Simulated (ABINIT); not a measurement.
# Ta (Im-3m): electron-phonon coupling

Aim: phonons of metallic Ta (Im-3m) and how strongly they couple to the electrons.

Calculated with ABINIT 10.8.3; DFT LDA, scalar-relativistic, plane waves, PseudoDojo norm-conserving pseudopotentials.

### Step 1. The starting structure

It takes space group Im-3m (No. 229, cubic). Conventional cell: a = 3.303 Å, b = 3.303 Å, c = 3.303 Å, α = 90.00°, β = 90.00°, γ = 90.00°. Nearest to Ta lie 8 Ta at 2.86 Å.

As a file:

```cif
data_structure
_symmetry_space_group_name_H-M 'Im-3m'
_symmetry_Int_Tables_number 229
_cell_length_a 3.3026
_cell_length_b 3.3026
_cell_length_c 3.3026
_cell_angle_alpha 90.000
_cell_angle_beta 90.000
_cell_angle_gamma 90.000
_cell_volume 36.02
loop_
_atom_site_label
_atom_site_type_symbol
_atom_site_symmetry_multiplicity
_atom_site_Wyckoff_symbol
_atom_site_fract_x
_atom_site_fract_y
_atom_site_fract_z
_atom_site_occupancy
Ta1 Ta 2 a 0.00000 0.00000 0.00000 1
```

### Step 2. A first look

A first run with smearing and empty bands tells whether the crystal has a gap, which decides between fixed occupations and smearing later on.

The input, probe.abi:

```
# ground state
tolvrs 1.0d-08
prtden 1
prtwf 1

# basis, mesh and filling
ecut 25.0
ngkpt 8 8 8
nshiftk 1
shiftk 0.0 0.0 0.0
istwfk *1
occopt 7
tsmear 0.005
nband 12
nstep 100
diemac 9.0
prtebands 0
prtgsr 0

# cell and atoms
acell 3*1.0 Angstrom
rprim 
    -1.65128 1.65128 1.65128
    1.65128 -1.65128 1.65128
    1.65128 1.65128 -1.65128
ntypat 1
znucl 73
natom 1
typat 1
xred 
    0.0 0.0 0.0
pp_dirpath "./pseudo"
pseudos "Ta.upf"
```

Run with:

```bash
$ OMP_NUM_THREADS=1 mpirun -n 4 abinit probe.abi > probe.log
```

Numbers of over 12 decimals in the logs are rounded to 6 here.

probe.abo, the main output file:

```text
[banners, grids, parts of the stress and lines that vanish by symmetry left out]
- input  file    -> probe.abi
- output file    -> probe.abo
- root for input  files -> probei
[...]
Symmetries : space group Im -3 m (#229); Bravais cI (body-center cubic)
[...]
mpw =         736          nfft =       19683          nkpt =          29
[...]
== DATASET  1 ==================================================================
[...]
cutoff_energies: {ecut:  25.0, pawecutdg:  -1.0, }
[...]
ETOT  1  -65.145773077615    -6.515E+01 3.067E-01 1.295E+01
 ETOT  2  -65.163595757532    -1.782E-02 6.451E-03 1.215E+00
 ETOT  3  -65.163922560331    -3.268E-04 3.255E-03 6.068E-04
 ETOT  4  -65.163922923265    -3.629E-07 8.999E-04 1.846E-06
 ETOT  5  -65.163922923720    -4.552E-10 1.406E-03 2.609E-09
 At SCF step    5       vres2   =  2.61E-09 < tolvrs=  1.00E-08 =>converged.
[...]
sigma(1 1)=  4.23842342E-04  sigma(3 2)=  0.00000000E+00
  sigma(2 2)=  4.23842342E-04  sigma(3 1)=  0.00000000E+00
  sigma(3 3)=  4.23842342E-04  sigma(2 1)=  0.00000000E+00
[...]
convergence: {deltae: -4.552E-10, res2:  2.609E-09, residm:  1.406E-03, diffor: null, }
etotal    :  -6.51639229E+01
[...]
sigma(1 1)=  4.23842342E-04  sigma(3 2)=  0.00000000E+00
  sigma(2 2)=  4.23842342E-04  sigma(3 1)=  0.00000000E+00
  sigma(3 3)=  4.23842342E-04  sigma(2 1)=  0.00000000E+00
[...]
- sigma(1 1)=  1.24698722E+01  sigma(3 2)=  0.00000000E+00
- sigma(2 2)=  1.24698722E+01  sigma(3 1)=  0.00000000E+00
- sigma(3 3)=  1.24698722E+01  sigma(2 1)=  0.00000000E+00
[...]
fcart     -0.0000000000E+00 -0.0000000000E+00 -0.0000000000E+00
           strten      4.2384234209E-04  4.2384234209E-04  4.2384234209E-04
================================================================================

[key lines of the parts left out:]
pressure_GPa:  -1.2470E+01
```

Run time: 3.4 s. Hardware: 4 MPI ranks of Intel Xeon Platinum 8375C at 2.90GHz (Ice Lake), shared host.

Numbers from this step:

```yaml
volume_per_atom: 18.01 Å³
pressure: -12.47 GPa
gap_on_the_k_mesh: 0 eV
```

No gap opens on this mesh, so smearing is kept; the printed pressure holds the stress of the finite basis too.

### Step 3. Relaxing the cell and atoms

The harmonic expansion needs vanishing forces, and a free crystal bears no stress, so cell and atoms are brought to rest. Stress is more sensitive to the basis than forces are: the last 3 Ha under the cutoff are smoothed with ecutsm, and the cutoff is raised above that of the later runs.

The input, relax.abi:

```
# relaxation
ionmov 2
optcell 2
dilatmx 1.08
ntime 40
tolmxf 1.0d-05
tolvrs 1.0d-14
prtwf 0
prtden 0
chksymtnons 0

# basis, mesh and filling
ecut 32.0
ecutsm 3.0
ngkpt 12 12 12
nshiftk 1
shiftk 0.0 0.0 0.0
istwfk *1
occopt 7
tsmear 0.01
nband 12
nstep 100
diemac 1000000.0
prtebands 0
prtgsr 0

# cell and atoms
acell 3*1.0 Angstrom
rprim 
    -1.65128 1.65128 1.65128
    1.65128 -1.65128 1.65128
    1.65128 1.65128 -1.65128
ntypat 1
znucl 73
natom 1
typat 1
xred 
    0.0 0.0 0.0
pp_dirpath "./pseudo"
pseudos "Ta.upf"
```

Run with:

```bash
$ OMP_NUM_THREADS=1 mpirun -n 4 abinit relax.abi > relax.log
```

relax.abo, the main output file:

```text
[banners, grids, parts of the stress and lines that vanish by symmetry left out]
- input  file    -> relax.abi
- output file    -> relax.abo
- root for input  files -> relaxi
[...]
Symmetries : space group Im -3 m (#229); Bravais cI (body-center cubic)
[...]
mpw =        1345          nfft =       27000          nkpt =          72
[...]
== DATASET  1 ==================================================================
[...]
cutoff_energies: {ecut:  32.0, pawecutdg:  -1.0, }
[...]
ETOT  1  -65.145550341112    -6.515E+01 1.782E-01 1.878E+01
 ETOT  2  -65.163473981575    -1.792E-02 1.294E-02 1.322E+00
 ETOT  3  -65.163736559208    -2.626E-04 3.603E-03 5.483E-04
 ETOT  4  -65.163736756913    -1.977E-07 4.112E-03 1.580E-06
 ETOT  5  -65.163736757210    -2.975E-10 8.599E-04 1.266E-08
[...]
At SCF step    8       vres2   =  1.83E-16 < tolvrs=  1.00E-14 =>converged.
[...]
sigma(1 1)=  3.53572562E-04  sigma(3 2)=  0.00000000E+00
  sigma(2 2)=  3.53572562E-04  sigma(3 1)=  0.00000000E+00
  sigma(3 3)=  3.53572562E-04  sigma(2 1)=  0.00000000E+00
[...]
convergence: {deltae:  7.248E-13, res2:  1.831E-16, residm:  3.228E-04, diffor: null, }
etotal    :  -6.51637368E+01
[...]
ETOT  1  -65.162523587363    -6.516E+01 1.313E-02 1.220E+01
[...]
At SCF step    8       vres2   =  5.00E-17 < tolvrs=  1.00E-14 =>converged.
[...]
sigma(1 1)=  1.55089420E-04  sigma(3 2)=  0.00000000E+00
  sigma(2 2)=  1.55089420E-04  sigma(3 1)=  0.00000000E+00
  sigma(3 3)=  1.55089420E-04  sigma(2 1)=  0.00000000E+00
[...]
convergence: {deltae: -4.547E-13, res2:  5.004E-17, residm:  6.561E-05, diffor: null, }
etotal    :  -6.51647200E+01
[...]
ETOT  1  -65.163793938465    -6.516E+01 1.577E+01 6.442E+00
[...]
At SCF step    7       vres2   =  8.85E-15 < tolvrs=  1.00E-14 =>converged.
[...]
sigma(1 1)= -1.00813959E-05  sigma(3 2)=  0.00000000E+00
  sigma(2 2)= -1.00813959E-05  sigma(3 1)=  0.00000000E+00
  sigma(3 3)= -1.00813959E-05  sigma(2 1)=  0.00000000E+00
[...]
convergence: {deltae: -6.253E-13, res2:  8.849E-15, residm:  3.050E-05, diffor: null, }
etotal    :  -6.51649257E+01
[...]
ETOT  1  -65.164922447500    -6.516E+01 2.065E-05 2.304E-02
[...]
At SCF step    7       vres2   =  4.58E-17 < tolvrs=  1.00E-14 =>converged.
[...]
sigma(1 1)=  2.58865476E-07  sigma(3 2)=  0.00000000E+00
  sigma(2 2)=  2.58865476E-07  sigma(3 1)=  0.00000000E+00
  sigma(3 3)=  2.58865476E-07  sigma(2 1)=  0.00000000E+00
[...]
convergence: {deltae: -6.111E-13, res2:  4.578E-17, residm:  2.021E-05, diffor: null, }
etotal    :  -6.51649265E+01
[...]
ETOT  1  -65.164926480271    -6.516E+01 2.122E-05 1.448E-05
[...]
ETOT  5  -65.164926482806    -3.126E-13 1.237E-05 1.362E-14
 ETOT  6  -65.164926482806    -7.105E-14 2.278E-05 1.406E-17
 At SCF step    6       vres2   =  1.41E-17 < tolvrs=  1.00E-14 =>converged.
[...]
sigma(1 1)=  4.15929045E-10  sigma(3 2)=  0.00000000E+00
  sigma(2 2)=  4.15929052E-10  sigma(3 1)=  0.00000000E+00
  sigma(3 3)=  4.15929041E-10  sigma(2 1)=  0.00000000E+00
[...]
convergence: {deltae: -7.105E-14, res2:  1.406E-17, residm:  2.278E-05, diffor: null, }
etotal    :  -6.51649265E+01
[...]
At Broyd/MD step   5, gradients are converged :
[...]
sigma(1 1)=  4.15929045E-10  sigma(3 2)=  0.00000000E+00
  sigma(2 2)=  4.15929052E-10  sigma(3 1)=  0.00000000E+00
  sigma(3 3)=  4.15929041E-10  sigma(2 1)=  0.00000000E+00
[...]
- sigma(1 1)=  1.22370550E-05  sigma(3 2)=  0.00000000E+00
- sigma(2 2)=  1.22370552E-05  sigma(3 1)=  0.00000000E+00
- sigma(3 3)=  1.22370549E-05  sigma(2 1)=  0.00000000E+00
[...]
fcart     -0.0000000000E+00 -0.0000000000E+00 -0.0000000000E+00
           strten      4.1592904468E-10  4.1592905162E-10  4.1592904121E-10
================================================================================

[key lines of the parts left out:]
pressure_GPa:  -1.2237E-05
Total energy (etotal) [Ha]= -6.51649264828058E+01
```

It took 34 s on 4 MPI ranks; 2.3 min of CPU time.

Relaxation path:

| step | energy less that of the first step (eV) | largest force (eV/Å) | volume (Å³) |
| --- | --- | --- | --- |
| 1 | 0.0000 | 0.0000 | 18.01 |
| 2 | -0.0268 | 0.0000 | 17.44 |
| 3 | -0.0324 | 0.0000 | 17.03 |
| 4 | -0.0324 | 0.0000 | 17.06 |
| 5 | -0.0324 | 0.0000 | 17.06 |

| conventional cell, symmetrised | before | after | change |
| --- | --- | --- | --- |
| a (Å) | 3.303 | 3.243 | -1.8 % |
| b (Å) | 3.303 | 3.243 | -1.8 % |
| c (Å) | 3.303 | 3.243 | -1.8 % |
| volume (Å³/atom) | 18.01 | 17.06 | -5.3 % |

The relaxed structure:

```cif
data_structure
_symmetry_space_group_name_H-M 'P 1'
_symmetry_Int_Tables_number 1
_cell_length_a 2.8087
_cell_length_b 2.8087
_cell_length_c 2.8087
_cell_angle_alpha 109.471
_cell_angle_beta 109.471
_cell_angle_gamma 109.471
_cell_volume 17.06
loop_
_atom_site_label
_atom_site_type_symbol
_atom_site_fract_x
_atom_site_fract_y
_atom_site_fract_z
_atom_site_occupancy
Ta1 Ta 0.00000 0.00000 0.00000 1
```

This step gave:

```
volume per atom : 17.06 Å³
pressure        : -1.22e-5 GPa
```

The volume changes by -5.3 % in this run and stands -5.3 % from the first cell.

### Step 4. Ground state

First-order wavefunctions inherit every error of the ground state, hence the very tight tolvrs. Smearing stays on, as the first look found no gap above 0.3 eV.

The input, gs.abi:

```
# ground state
tolvrs 1.0d-16
prtden 1
prtwf 1

# basis, mesh and filling
ecut 25.0
ngkpt 12 12 12
nshiftk 1
shiftk 0.0 0.0 0.0
istwfk *1
occopt 7
tsmear 0.01
nband 12
nstep 100
diemac 1000000.0
prtebands 0
prtgsr 0

# cell and atoms
acell 3*1.0 Angstrom
rprim 
    -1.621580444 1.621580444 1.621580444
    1.621580444 -1.621580444 1.621580444
    1.621580444 1.621580444 -1.621580444
ntypat 1
znucl 73
natom 1
typat 1
xred 
    0.0 0.0 0.0
pp_dirpath "./pseudo"
pseudos "Ta.upf"
```

Run with:

```bash
$ OMP_NUM_THREADS=1 mpirun -n 4 abinit gs.abi > gs.log
```

gs.abo, the main output file:

```text
[banners, grids, parts of the stress and lines that vanish by symmetry left out]
- input  file    -> gs.abi
- output file    -> gs.abo
- root for input  files -> gsi
[...]
Symmetries : space group Im -3 m (#229); Bravais cI (body-center cubic)
[...]
mpw =         712          nfft =       13824          nkpt =          72
[...]
== DATASET  1 ==================================================================
[...]
cutoff_energies: {ecut:  25.0, pawecutdg:  -1.0, }
[...]
ETOT  1  -65.148010957076    -6.515E+01 1.332E-01 8.530E+00
 ETOT  2  -65.164539971751    -1.653E-02 6.289E-02 5.881E-01
 ETOT  3  -65.164760745122    -2.208E-04 1.811E-03 3.427E-04
 ETOT  4  -65.164760966831    -2.217E-07 3.756E-03 1.966E-06
 ETOT  5  -65.164760967524    -6.926E-10 8.468E-04 3.658E-09
 ETOT  6  -65.164760967525    -6.111E-13 1.242E-03 1.182E-11
 ETOT  7  -65.164760967524     4.263E-13 8.257E-04 8.964E-14
 ETOT  8  -65.164760967525    -6.537E-13 3.936E-04 7.404E-17
 At SCF step    8       vres2   =  7.40E-17 < tolvrs=  1.00E-16 =>converged.
[...]
sigma(1 1)=  1.99221479E-05  sigma(3 2)=  0.00000000E+00
  sigma(2 2)=  1.99221479E-05  sigma(3 1)=  0.00000000E+00
  sigma(3 3)=  1.99221479E-05  sigma(2 1)=  0.00000000E+00
[...]
convergence: {deltae: -6.537E-13, res2:  7.404E-17, residm:  3.936E-04, diffor: null, }
etotal    :  -6.51647610E+01
[...]
sigma(1 1)=  1.99221479E-05  sigma(3 2)=  0.00000000E+00
  sigma(2 2)=  1.99221479E-05  sigma(3 1)=  0.00000000E+00
  sigma(3 3)=  1.99221479E-05  sigma(2 1)=  0.00000000E+00
[...]
- sigma(1 1)=  5.86129827E-01  sigma(3 2)=  0.00000000E+00
- sigma(2 2)=  5.86129827E-01  sigma(3 1)=  0.00000000E+00
- sigma(3 3)=  5.86129827E-01  sigma(2 1)=  0.00000000E+00
[...]
fcart     -0.0000000000E+00 -0.0000000000E+00 -0.0000000000E+00
           strten      1.9922147878E-05  1.9922147878E-05  1.9922147878E-05
================================================================================

[key lines of the parts left out:]
pressure_GPa:  -5.8613E-01
```

Wall time 6.5 s (4 MPI ranks).

This step gave:

```yaml
pressure: -0.5861 GPa
```

The cell stands at -0.59 GPa: the relaxation ran with a smoothed and higher cutoff, and the difference is a stress of the finite basis.

[end of part 1 of 5]

[Host names and launcher messages were left out of these logs when they were recorded.]

[Logs are printed without paths, hosts, clocks, repeated set-up lines and the standing remarks that a program may print on its own settings, such as how far it seeks lower states.]

[Hosts, paths, dates, database ids (printed as entryN), source tags and the programs' standing remarks are cut or masked in the printed files.]
